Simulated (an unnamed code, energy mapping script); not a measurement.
# EuGe3Rh: J from the energies of magnetic orders, part 2 of 3

Wanted: the magnetic order of EuGe3Rh, its couplings and an estimate of its ordering temperature, by PBE+U (6 eV).

PBE with U = 6 eV on Eu f, ortho-atomic projectors; plane waves, U on orthogonalised atomic orbitals unless named otherwise, collinear spin, no spin–orbit coupling.

So far. Step 4 (Order 1: parallel, cell A of 10 atoms): The run ends ferromagnetic.

## (5) Compensated +− start in cell A (10 atoms)

This order reverses 2 of the 4 neighbours at 4.41 Å, 4 of the 8 neighbours at 5.92 Å and 4 of the 4 neighbours at 6.24 Å, counted for an average magnetic atom.

File input.yaml:

```yaml
crystal:
  lattice:
    - [4.40983394, 0.0, 0.0]
    - [2.20491697, -2.20491697, -5.03500191]
    - [2.20491697, 6.61475091, -5.03500191]
  atoms:
    - { symbol: Eu, position: [0.00195683, 0.997064755, 0.999021585], spin: 7.0 }
    - { symbol: Eu, position: [0.00195683, 0.497064755, 0.499021585], spin: -7.0 }
    - { symbol: Ge, position: [0.74426867, 0.633596995, 0.877865665] }
    - { symbol: Ge, position: [0.74426867, 0.133596995, 0.377865665] }
    - { symbol: Ge, position: [0.24426867, 0.383596995, 0.127865665] }
    - { symbol: Ge, position: [0.24426867, 0.883596995, 0.627865665] }
    - { symbol: Ge, position: [0.58653914, 0.12019129, 0.70673043] }
    - { symbol: Ge, position: [0.58653914, 0.62019129, 0.20673043] }
    - { symbol: Rh, position: [0.3487667, 0.47684995, 0.82561665] }
    - { symbol: Rh, position: [0.3487667, 0.97684995, 0.32561665] }
magnetization:
  spin_polarized: true
kpoints:
  mp_grid: { grid: [8, 8, 8] }
hamiltonian:
  xc: pbe
  hubbard:
    sites:
      - { species: Eu, l: f, u_eff: 6.0 }
      - { site: 0, l: f, u_eff: 6.0, starting_ns: [{ spin: up, occupation_matrix: eu1_major }, { spin: down, occupation_matrix: eu1_minor }] }
      - { site: 1, l: f, u_eff: 6.0, starting_ns: [{ spin: up, occupation_matrix: eu1_minor }, { spin: down, occupation_matrix: eu1_major }] }
    projectors: ortho-atomic
    occupation_matrices:
      eu1_major:
        matrix:
          - [0.988, 0.0, 0.0, 0.0, 0.0, 0.0, 0.0]
          - [0.0, 0.991, 0.0, 0.0, 0.0, -0.003, 0.0]
          - [0.0, 0.0, 0.991, 0.0, 0.0, 0.0, 0.003]
          - [0.0, 0.0, 0.0, 0.991, 0.0, 0.0, 0.0]
          - [0.0, 0.0, 0.0, 0.0, 0.986, 0.0, 0.0]
          - [0.0, -0.003, 0.0, 0.0, 0.0, 0.99, 0.0]
          - [0.0, 0.0, 0.003, 0.0, 0.0, 0.0, 0.99]
      eu1_minor:
        matrix:
          - [0.002, 0.0, 0.0, 0.0, 0.0, 0.0, 0.0]
          - [0.0, 0.001, 0.0, 0.0, 0.0, 0.0, 0.0]
          - [0.0, 0.0, 0.001, 0.0, 0.0, 0.0, 0.0]
          - [0.0, 0.0, 0.0, 0.002, 0.0, 0.0, 0.0]
          - [0.0, 0.0, 0.0, 0.0, 0.002, 0.0, 0.0]
          - [0.0, 0.0, 0.0, 0.0, 0.0, 0.001, 0.0]
          - [0.0, 0.0, 0.0, 0.0, 0.0, 0.0, 0.001]
scf:
  occupations: { method: fermi_dirac, width: 0.1 }
output:
  eigenvalues: true
  write_density: true
  write_potential: true
  elf: true
  volumetric_format: npy
```

Started as:

```
$ dft run input.yaml --threads 4 --pin off --max-ram 8192MiB --backend cpu --events-out ev --progress --plain --runs-dir out
```

Numbers of over 12 decimals in the logs are rounded to 6 here.

What it wrote:

```text
[...]
Crystal: 10 atoms, lattice volume = 195.828 Å³
Basis set: ecut = 420 eV, 3837 PW (Γ)
Bands: 100, of which v1, the nominal top of the filled ones, is band 76 counted from 1 (75 counted from 0)
Symmetry: 2 space group operations
[...]
k-points: 150 of 512 (time reversal used)
[...]
Starting moments: Σ|m| = 14 μB on 2 of 10 sites
Starting magnetic order: antiferromagnet; a translation exchanges its spin sublattices: spin-degenerate at every k-point
[...]
SCF iter   1: F=—  HF=-56111.399187 eV  |F-HF|=—  |Δ(HF+E_count)|=         —  Δρ=1.85e-1 (↑1.85e-1 ↓1.85e-1)  dr2=1.11e1  dr2_m=5.93e1  M=0.000 μB ∫|m|=15.045 μB  β_m=1.00  ethr=3.10e-3  ⟨swp⟩=5.4  Hψ=48431  notcnv=0  defer=648
[...]
SCF iter  18: F=-56114.171702 eV  HF=-56114.171702 eV  |F-HF|=2.83e-8  |Δ(HF+E_count)|=   4.66e-8  Δρ=1.96e-6 (↑1.96e-6 ↓1.96e-6)  dr2=3.99e-8  dr2_m=1.18e-9  M=0.000 μB ∫|m|=14.304 μB  ethr=6.58e-11  ⟨swp⟩=1.8  Hψ=42014  notcnv=0
SCF 1 converged in 18 iterations: F = -56114.171702 eV  dr2 = 3.99e-8
[...]
SCF converged after 18 iterations
Magnetization: 0.0000 μB (76.0000 up, 76.0000 down)
Absolute magnetization: 14.3049 μB (∫|ρ↑−ρ↓|, with the PAW one-centre terms)
[...]
Per-site moments (μB) at R_I (Å): [(6.904867, 1.333389), (-6.904867, 1.333389), (-0.00341886, 1.007800), (0.00341886, 1.007800), (-0.00213099, 1.007800), (0.00213099, 1.007800), (0.00106717, 0.987677), (-0.00106717, 0.987677), (-0.00105865, 0.987677), (0.00105865, 0.987677)]
Free energy (F): -56114.171702 eV
[...]
Internal energy: -56114.052112 eV  (E = F + TS)
E sigma→0 (E₀):  -56114.111907 eV
Entropy (-TS):   -0.119590 eV (-11.959 meV/atom)
Fermi energy:    13.297307 eV
[...]
--- Specified on-site occupations, and those of the state reported ---
  electrons in the specified blocks: 13.8740 specified, 13.8737 found
[...]
--- Band table (eV; the first three rows and the last of 300) ---
  k-point 0 ↑: bands = [... 72 lower, 12.1931, 12.1946, 12.6399, 13.5959, 14.1673, 14.1835, 14.2050, 14.8276, ... 20 higher]
  k-point 1 ↑: bands = [... 72 lower, 12.2293, 12.2455, 12.6255, 13.4531, 13.8569, 14.0861, 14.1461, 14.9036, ... 20 higher]
  k-point 2 ↑: bands = [... 72 lower, 12.3089, 12.3506, 12.5408, 13.2057, 13.3722, 13.8979, 14.0076, 15.0362, ... 20 higher]
  k-point 149 ↓: bands = [... 72 lower, 11.8304, 12.2626, 12.3340, 12.7892, 12.8554, 15.2471, 15.2815, 15.7457, ... 20 higher]
Occupation matrices written to <dir>
```

The job ended after 3.2 min (4 threads of Arm Neoverse V2, shared host; peak memory 3.9 GiB).

Spin moment in the sphere by atom:

| atom | spin moment in the sphere (μB) |
| --- | --- |
| Eu1 | 6.90 |
| Eu2 | -6.90 |
| Ge3 | 0.00 |
| Ge4 | 0.00 |
| Ge5 | 0.00 |
| Ge6 | 0.00 |
| Ge7 | 0.00 |
| Ge8 | 0.00 |
| Rh9 | 0.00 |
| Rh10 | 0.00 |

The run ends antiferromagnetic, 2.47 meV a magnetic atom below the parallel order of its cell (energies taken at zero occupation width, not the printed F).

Spin density in the ac plane at fractional y = 0.477, with atoms of Eu and Rh within 0.2 Å of it.

Ten even steps from '_' (-14 e/Å³) to '@' (0 e/Å³), each cell a mean:
```
@@@@@@@@@@@@@@@@@@@@@@@@@@@@
@@@@@@@@@@@@@@@@@@@@@@@@@@@@
@@@@@@@@@@@@@@@@@@@@@@@@@@@@
@@@@@@@@@@@@@@@@@@@@@@@@@@@@
@@@@@@@@@@@@@@@@@@@@@@@@@@@@
@@@@@@@@@@@@@@@@@@@@@@@@@@@@
@@@@@@@@@@@@@@@@@@@@@@@@@@@@
@@@@@@@@@@@@@@@@@@@@@@@@@@@@
@@@@@@@@@@@@@@@@@@@@@@@@@@@@
@@@@@@@@@@@@@@@@@@@@@@@@@@@@
**%%@@@@@@@@@@@@@@@@@@@@%%**
__==%%@@@@@@@@@@@@@@@@@@%%--
--++%%@@@@@@@@@@@@@@@@@@@@##
%%%%@@@@@@@@@@@@@@@@@@@@@@@@
@@@@@@@@@@@@@@@@@@@@@@@@@@@@
@@@@@@@@@@@@@@@@@@@@@@@@@@@@
@@@@@@@@@@@@@@@@@@@@@@@@@@@@
@@@@@@@@@@@@@@@@@@@@@@@@@@@@
@@@@@@@@@@@@@@@@@@@@@@@@@@@@
@@@@@@@@@@@@@@@@@@@@@@@@@@@@
@@@@@@@@@@@@@@@@@@@@@@@@@@@@
@@@@@@@@@@@@@@@@@@@@@@@@@@@@
@@@@@@@@@@@@@@@@@@@@@@@@@@@@
@@@@@@@@@@@@@@@@@@@@@@@@@@@@
```
Columns run along a (4.4 Å), rows up along c (8.6 Å). Atoms in or near the plane, at fractional coordinates: Eu at (0.00, 0.50), Rh at (0.35, 0.83).

ELF in the ac plane at fractional y = 0.477, with atoms of Eu and Rh within 0.2 Å of it. It is the smooth field of the valence electrons, not physical close to the nuclei.

Values, 24 rows by 14 columns, each cell a mean:
```
0.36 0.32 0.32 0.34 0.34 0.33 0.31 0.33 0.39 0.38 0.35 0.35 0.37 0.40
0.42 0.29 0.28 0.38 0.42 0.38 0.29 0.30 0.42 0.43 0.39 0.37 0.39 0.44
0.45 0.30 0.38 0.61 0.69 0.67 0.52 0.33 0.36 0.47 0.44 0.40 0.41 0.46
0.45 0.30 0.40 0.68 0.76 0.77 0.69 0.46 0.29 0.43 0.49 0.46 0.46 0.49
0.44 0.28 0.32 0.62 0.75 0.77 0.73 0.54 0.27 0.33 0.47 0.51 0.51 0.52
0.38 0.29 0.25 0.42 0.61 0.68 0.64 0.48 0.27 0.28 0.37 0.42 0.42 0.42
0.21 0.26 0.27 0.27 0.30 0.35 0.34 0.29 0.26 0.28 0.26 0.20 0.16 0.16
0.09 0.12 0.19 0.27 0.27 0.24 0.24 0.25 0.28 0.24 0.15 0.09 0.08 0.09
0.36 0.23 0.12 0.15 0.23 0.27 0.28 0.28 0.24 0.15 0.10 0.20 0.35 0.41
0.73 0.62 0.38 0.13 0.11 0.18 0.23 0.22 0.15 0.09 0.17 0.49 0.69 0.74
0.61 0.74 0.70 0.34 0.09 0.07 0.11 0.12 0.08 0.07 0.25 0.66 0.77 0.66
0.09 0.48 0.77 0.56 0.18 0.05 0.07 0.08 0.06 0.06 0.23 0.66 0.75 0.40
0.38 0.57 0.78 0.63 0.24 0.06 0.08 0.12 0.10 0.06 0.12 0.50 0.74 0.67
0.76 0.77 0.75 0.52 0.19 0.07 0.16 0.25 0.25 0.16 0.09 0.21 0.53 0.73
0.53 0.56 0.48 0.25 0.10 0.12 0.28 0.41 0.43 0.36 0.21 0.10 0.18 0.37
0.14 0.16 0.13 0.09 0.10 0.22 0.40 0.49 0.51 0.49 0.41 0.24 0.12 0.10
0.16 0.17 0.17 0.17 0.21 0.33 0.43 0.44 0.43 0.44 0.44 0.40 0.28 0.19
0.43 0.47 0.47 0.44 0.41 0.42 0.44 0.41 0.38 0.38 0.40 0.43 0.43 0.40
0.51 0.49 0.48 0.49 0.51 0.52 0.48 0.42 0.37 0.35 0.38 0.42 0.49 0.52
0.45 0.40 0.35 0.36 0.42 0.49 0.51 0.46 0.41 0.39 0.40 0.44 0.50 0.52
0.40 0.33 0.21 0.20 0.31 0.40 0.45 0.45 0.43 0.43 0.43 0.44 0.45 0.46
0.37 0.34 0.23 0.18 0.27 0.36 0.37 0.35 0.35 0.38 0.40 0.37 0.34 0.36
0.35 0.37 0.37 0.34 0.36 0.38 0.35 0.29 0.26 0.29 0.31 0.30 0.26 0.27
0.33 0.40 0.44 0.45 0.45 0.43 0.38 0.31 0.29 0.32 0.33 0.33 0.31 0.29
```
Columns run along a (4.4 Å), rows up along c (8.6 Å). Atoms in or near the plane, at fractional coordinates: Eu at (0.00, 0.50), Rh at (0.35, 0.83).

## (6) Run 3 (parallel; cell B, 10 atoms)

The parallel order again, as the reference for this cell.

This run holds the same structure in another cell (b 5.922 → 4.410 Å, c 8.600 → 10.070 Å, α 72.1 → 90.0°, β 75.1 → 90.0°, γ 68.1 → 90.0°).

File input.yaml:

```yaml
crystal:
  lattice:
    - [0.0, -4.40983394, 0.0]
    - [-4.40983394, 0.0, 0.0]
    - [0.0, 0.0, -10.07000382]
  atoms:
    - { symbol: Eu, position: [0.5, 0.5, 0.49804317], spin: 7.0 }
    - { symbol: Eu, position: [0.0, 0.0, 0.99804317], spin: 7.0 }
    - { symbol: Ge, position: [0.5, 0.0, 0.25573133] }
    - { symbol: Ge, position: [0.0, 0.5, 0.75573133] }
    - { symbol: Ge, position: [0.0, 0.5, 0.25573133] }
    - { symbol: Ge, position: [0.5, 0.0, 0.75573133] }
    - { symbol: Ge, position: [0.5, 0.5, 0.91346086] }
    - { symbol: Ge, position: [0.0, 0.0, 0.41346086] }
    - { symbol: Rh, position: [0.5, 0.5, 0.1512333] }
    - { symbol: Rh, position: [0.0, 0.0, 0.6512333] }
magnetization:
  spin_polarized: true
kpoints:
  mp_grid: { grid: [7, 7, 3] }
hamiltonian:
  xc: pbe
  hubbard:
    sites:
      - { species: Eu, l: f, u_eff: 6.0 }
      - { site: 0, l: f, u_eff: 6.0, starting_ns: [{ spin: up, occupation_matrix: eu1_major }, { spin: down, occupation_matrix: eu1_minor }] }
      - { site: 1, l: f, u_eff: 6.0, starting_ns: [{ spin: up, occupation_matrix: eu1_major }, { spin: down, occupation_matrix: eu1_minor }] }
    projectors: ortho-atomic
    occupation_matrices:
      eu1_major:
        matrix:
          - [0.988, 0.0, 0.0, 0.0, 0.0, 0.0, 0.0]
          - [0.0, 0.991, 0.0, 0.0, 0.0, -0.003, 0.0]
          - [0.0, 0.0, 0.991, 0.0, 0.0, 0.0, 0.003]
          - [0.0, 0.0, 0.0, 0.991, 0.0, 0.0, 0.0]
          - [0.0, 0.0, 0.0, 0.0, 0.986, 0.0, 0.0]
          - [0.0, -0.003, 0.0, 0.0, 0.0, 0.99, 0.0]
          - [0.0, 0.0, 0.003, 0.0, 0.0, 0.0, 0.99]
      eu1_minor:
        matrix:
          - [0.002, 0.0, 0.0, 0.0, 0.0, 0.0, 0.0]
          - [0.0, 0.001, 0.0, 0.0, 0.0, 0.0, 0.0]
          - [0.0, 0.0, 0.001, 0.0, 0.0, 0.0, 0.0]
          - [0.0, 0.0, 0.0, 0.002, 0.0, 0.0, 0.0]
          - [0.0, 0.0, 0.0, 0.0, 0.002, 0.0, 0.0]
          - [0.0, 0.0, 0.0, 0.0, 0.0, 0.001, 0.0]
          - [0.0, 0.0, 0.0, 0.0, 0.0, 0.0, 0.001]
scf:
  occupations: { method: fermi_dirac, width: 0.1 }
output:
  eigenvalues: true
```

What it wrote:

```text
[...]
Crystal: 10 atoms, lattice volume = 195.828 Å³
Basis set: ecut = 420 eV, 3865 PW (Γ)
Bands: 100, of which v1, the nominal top of the filled ones, is band 76 counted from 1 (75 counted from 0)
Symmetry: 16 space group operations
[...]
k-points: 20 of 147 (time reversal used)
[...]
Starting moments: Σ|m| = 14 μB on 2 of 10 sites
[...]
k-point 1 ↑: bands = [... 72 lower, 11.8046, 11.8279, 11.8746, 12.0155, 12.0155, 12.0541, 12.0775, 12.0775, ... 20 higher]
  k-point 2 ↑: bands = [... 72 lower, 11.7680, 11.7778, 11.8129, 11.8419, 11.8665, 11.9570, 12.2617, 12.4089, ... 20 higher]
  k-point 19 ↓: bands = [... 72 lower, 16.5806, 16.7465, 17.0895, 17.1344, 17.8243, 18.0631, 18.5777, 18.7232, ... 20 higher]
Occupation matrices written to <dir>
[key lines of the parts left out:]
SCF converged after 16 iterations
Magnetization: 13.9712 μB (82.9856 up, 69.0144 down)
Free energy (F): -56114.152178 eV
Fermi energy:    13.289269 eV
```

Run time: 46 s. Hardware: 4 threads; peak memory 1.1 GiB.

The run ends ferromagnetic. For each magnetic atom its energy differs from the parallel run of the first cell by 9.64 meV, an error that one common reference would have brought in.

## (7) Compensated +− start in cell B (10 atoms)

This order reverses 0 of the 4 neighbours at 4.41 Å, 8 of the 8 neighbours at 5.92 Å and 0 of the 4 neighbours at 6.24 Å, counted for an average magnetic atom.

input.yaml: that of step 6 with these lines changed.

```diff
@@ -7,3 +7,3 @@
     - { symbol: Eu, position: [0.5, 0.5, 0.49804317], spin: 7.0 }
-    - { symbol: Eu, position: [0.0, 0.0, 0.99804317], spin: 7.0 }
+    - { symbol: Eu, position: [0.0, 0.0, 0.99804317], spin: -7.0 }
     - { symbol: Ge, position: [0.5, 0.0, 0.25573133] }
@@ -26,3 +26,3 @@
       - { site: 0, l: f, u_eff: 6.0, starting_ns: [{ spin: up, occupation_matrix: eu1_major }, { spin: down, occupation_matrix: eu1_minor }] }
-      - { site: 1, l: f, u_eff: 6.0, starting_ns: [{ spin: up, occupation_matrix: eu1_major }, { spin: down, occupation_matrix: eu1_minor }] }
+      - { site: 1, l: f, u_eff: 6.0, starting_ns: [{ spin: up, occupation_matrix: eu1_minor }, { spin: down, occupation_matrix: eu1_major }] }
     projectors: ortho-atomic
```

What it wrote:

```text
[...]
Crystal: 10 atoms, lattice volume = 195.828 Å³
Basis set: ecut = 420 eV, 3865 PW (Γ)
Bands: 100, of which v1, the nominal top of the filled ones, is band 76 counted from 1 (75 counted from 0)
Symmetry: 8 space group operations
[...]
k-points: 20 of 147 (time reversal used)
[...]
Starting moments: Σ|m| = 14 μB on 2 of 10 sites
[...]
k-point 1 ↑: bands = [... 72 lower, 12.0670, 12.0670, 12.8731, 14.5925, 14.5925, 14.7745, 14.9768, 15.0848, ... 20 higher]
  k-point 2 ↑: bands = [... 72 lower, 12.3907, 12.4162, 13.1085, 13.7571, 13.9949, 14.4302, 15.1176, 15.5645, ... 20 higher]
  k-point 19 ↓: bands = [... 72 lower, 11.7808, 11.8489, 11.8510, 12.2548, 12.3519, 15.4777, 15.7311, 16.4563, ... 20 higher]
Occupation matrices written to <dir>
[key lines of the parts left out:]
SCF converged after 16 iterations
Magnetization: 0.0000 μB (76.0000 up, 76.0000 down)
Free energy (F): -56114.158203 eV
Fermi energy:    13.289035 eV
```

Wall time 24 s (4 threads); peak memory 1.1 GiB; 92 s of CPU time.

The run ends antiferromagnetic, 3.30 meV a magnetic atom below the parallel order of its cell (energies taken at zero occupation width, not the printed F).

## (8) Parallel start in cell C (10 atoms)

The parallel order again, as the reference for this cell.

This run holds the same structure in another cell (a 4.410 → 5.922 Å, b 4.410 → 5.922 Å, c 10.070 → 6.236 Å, γ 90.0 → 116.5°).

File input.yaml:

```yaml
crystal:
  lattice:
    - [2.20491697, -2.20491697, -5.03500191]
    - [2.20491697, -2.20491697, 5.03500191]
    - [-4.40983394, -4.40983394, 0.0]
  atoms:
    - { symbol: Eu, position: [0.49804317, 0.50195683, 0.5], spin: 7.0 }
    - { symbol: Eu, position: [0.99804317, 0.00195683, 0.0], spin: 7.0 }
    - { symbol: Ge, position: [0.50573133, 0.99426867, 0.25] }
    - { symbol: Ge, position: [0.00573133, 0.49426867, 0.75] }
    - { symbol: Ge, position: [0.00573133, 0.49426867, 0.25] }
    - { symbol: Ge, position: [0.50573133, 0.99426867, 0.75] }
    - { symbol: Ge, position: [0.91346086, 0.08653914, 0.5] }
    - { symbol: Ge, position: [0.41346086, 0.58653914, 0.0] }
    - { symbol: Rh, position: [0.1512333, 0.8487667, 0.5] }
    - { symbol: Rh, position: [0.6512333, 0.3487667, 0.0] }
magnetization:
  spin_polarized: true
kpoints:
  mp_grid: { grid: [6, 6, 5] }
hamiltonian:
  xc: pbe
  hubbard:
    sites:
      - { species: Eu, l: f, u_eff: 6.0 }
      - { site: 0, l: f, u_eff: 6.0, starting_ns: [{ spin: up, occupation_matrix: eu1_major }, { spin: down, occupation_matrix: eu1_minor }] }
      - { site: 1, l: f, u_eff: 6.0, starting_ns: [{ spin: up, occupation_matrix: eu1_major }, { spin: down, occupation_matrix: eu1_minor }] }
    projectors: ortho-atomic
    occupation_matrices:
      eu1_major:
        matrix:
          - [0.988, 0.0, 0.0, 0.0, 0.0, 0.0, 0.0]
          - [0.0, 0.991, 0.0, 0.0, 0.0, -0.003, 0.0]
          - [0.0, 0.0, 0.991, 0.0, 0.0, 0.0, 0.003]
          - [0.0, 0.0, 0.0, 0.991, 0.0, 0.0, 0.0]
          - [0.0, 0.0, 0.0, 0.0, 0.986, 0.0, 0.0]
          - [0.0, -0.003, 0.0, 0.0, 0.0, 0.99, 0.0]
          - [0.0, 0.0, 0.003, 0.0, 0.0, 0.0, 0.99]
      eu1_minor:
        matrix:
          - [0.002, 0.0, 0.0, 0.0, 0.0, 0.0, 0.0]
          - [0.0, 0.001, 0.0, 0.0, 0.0, 0.0, 0.0]
          - [0.0, 0.0, 0.001, 0.0, 0.0, 0.0, 0.0]
          - [0.0, 0.0, 0.0, 0.002, 0.0, 0.0, 0.0]
          - [0.0, 0.0, 0.0, 0.0, 0.002, 0.0, 0.0]
          - [0.0, 0.0, 0.0, 0.0, 0.0, 0.001, 0.0]
          - [0.0, 0.0, 0.0, 0.0, 0.0, 0.0, 0.001]
scf:
  occupations: { method: fermi_dirac, width: 0.1 }
output:
  eigenvalues: true
```

What it wrote:

```text
[...]
Crystal: 10 atoms, lattice volume = 195.828 Å³
Basis set: ecut = 420 eV, 3827 PW (Γ)
Bands: 100, of which v1, the nominal top of the filled ones, is band 76 counted from 1 (75 counted from 0)
Symmetry: 8 space group operations
[...]
k-points: 39 of 180 (time reversal used)
[...]
Starting moments: Σ|m| = 14 μB on 2 of 10 sites
[...]
k-point 1 ↑: bands = [... 72 lower, 11.7100, 11.7194, 11.7297, 11.7819, 11.8238, 11.8322, 11.8526, 11.8581, ... 20 higher]
  k-point 2 ↑: bands = [... 72 lower, 11.7258, 11.7479, 11.8045, 11.8097, 11.8551, 11.8552, 11.8614, 11.9126, ... 20 higher]
  k-point 38 ↓: bands = [... 72 lower, 15.4470, 15.6970, 15.8210, 16.3145, 16.5030, 16.6223, 17.5294, 17.7292, ... 20 higher]
Occupation matrices written to <dir>
[key lines of the parts left out:]
SCF converged after 16 iterations
Magnetization: 13.9669 μB (82.9835 up, 69.0165 down)
Free energy (F): -56114.168508 eV
Fermi energy:    13.286447 eV
```

Wall time 80 s (4 threads); peak memory 1.6 GiB; 5.2 min of CPU time.

The run ends ferromagnetic. For each magnetic atom its energy differs from the parallel run of the first cell by -1.09 meV, an error that one common reference would have brought in.

## (9) Run 6 (compensated +−; cell C, 10 atoms)

This order reverses 4 of the 4 neighbours at 4.41 Å, 4 of the 8 neighbours at 5.92 Å and 0 of the 4 neighbours at 6.24 Å, counted for an average magnetic atom.

input.yaml: that of step 8 with these lines changed.

```diff
@@ -7,3 +7,3 @@
     - { symbol: Eu, position: [0.49804317, 0.50195683, 0.5], spin: 7.0 }
-    - { symbol: Eu, position: [0.99804317, 0.00195683, 0.0], spin: 7.0 }
+    - { symbol: Eu, position: [0.99804317, 0.00195683, 0.0], spin: -7.0 }
     - { symbol: Ge, position: [0.50573133, 0.99426867, 0.25] }
@@ -26,3 +26,3 @@
       - { site: 0, l: f, u_eff: 6.0, starting_ns: [{ spin: up, occupation_matrix: eu1_major }, { spin: down, occupation_matrix: eu1_minor }] }
-      - { site: 1, l: f, u_eff: 6.0, starting_ns: [{ spin: up, occupation_matrix: eu1_major }, { spin: down, occupation_matrix: eu1_minor }] }
+      - { site: 1, l: f, u_eff: 6.0, starting_ns: [{ spin: up, occupation_matrix: eu1_minor }, { spin: down, occupation_matrix: eu1_major }] }
     projectors: ortho-atomic
```

What it wrote:

```text
[...]
Crystal: 10 atoms, lattice volume = 195.828 Å³
Basis set: ecut = 420 eV, 3827 PW (Γ)
Bands: 100, of which v1, the nominal top of the filled ones, is band 76 counted from 1 (75 counted from 0)
Symmetry: 4 space group operations
[...]
k-points: 39 of 180 (time reversal used)
[...]
Starting moments: Σ|m| = 14 μB on 2 of 10 sites
[...]
k-point 1 ↑: bands = [... 72 lower, 11.8349, 12.1736, 12.3827, 12.4315, 13.2617, 13.5693, 15.2405, 15.7625, ... 20 higher]
  k-point 2 ↑: bands = [... 72 lower, 11.8802, 12.1618, 12.4403, 12.4630, 12.6736, 13.6429, 15.1912, 15.3443, ... 20 higher]
  k-point 38 ↓: bands = [... 72 lower, 12.5909, 13.2138, 13.3395, 13.7547, 13.8042, 14.0679, 15.1225, 15.2607, ... 20 higher]
Occupation matrices written to <dir>
[key lines of the parts left out:]
SCF converged after 16 iterations
Magnetization: -0.0000 μB (76.0000 up, 76.0000 down)
Free energy (F): -56114.172986 eV
Fermi energy:    13.287778 eV
```

The job ended after 83 s (4 threads; peak memory 1.6 GiB).

The run ends antiferromagnetic, 2.21 meV a magnetic atom below the parallel order of its cell (energies taken at zero occupation width, not the printed F).

(Continued in part 3 of 3.)

[Logs and program files are shortened in this print: banners, set-up blocks, solver, clock and traceback lines can be left out without a mark of their own.]

[Logs are printed without paths, hosts, clocks, repeated set-up lines and the standing remarks that a program may print on its own settings, such as how far it seeks lower states.]

[Hosts, paths, dates, database ids (printed as entryN), source tags and the programs' standing remarks are cut or masked in the printed files.]

[Where a cell is said to come from a database of computed structures, the database is the Materials Project.]
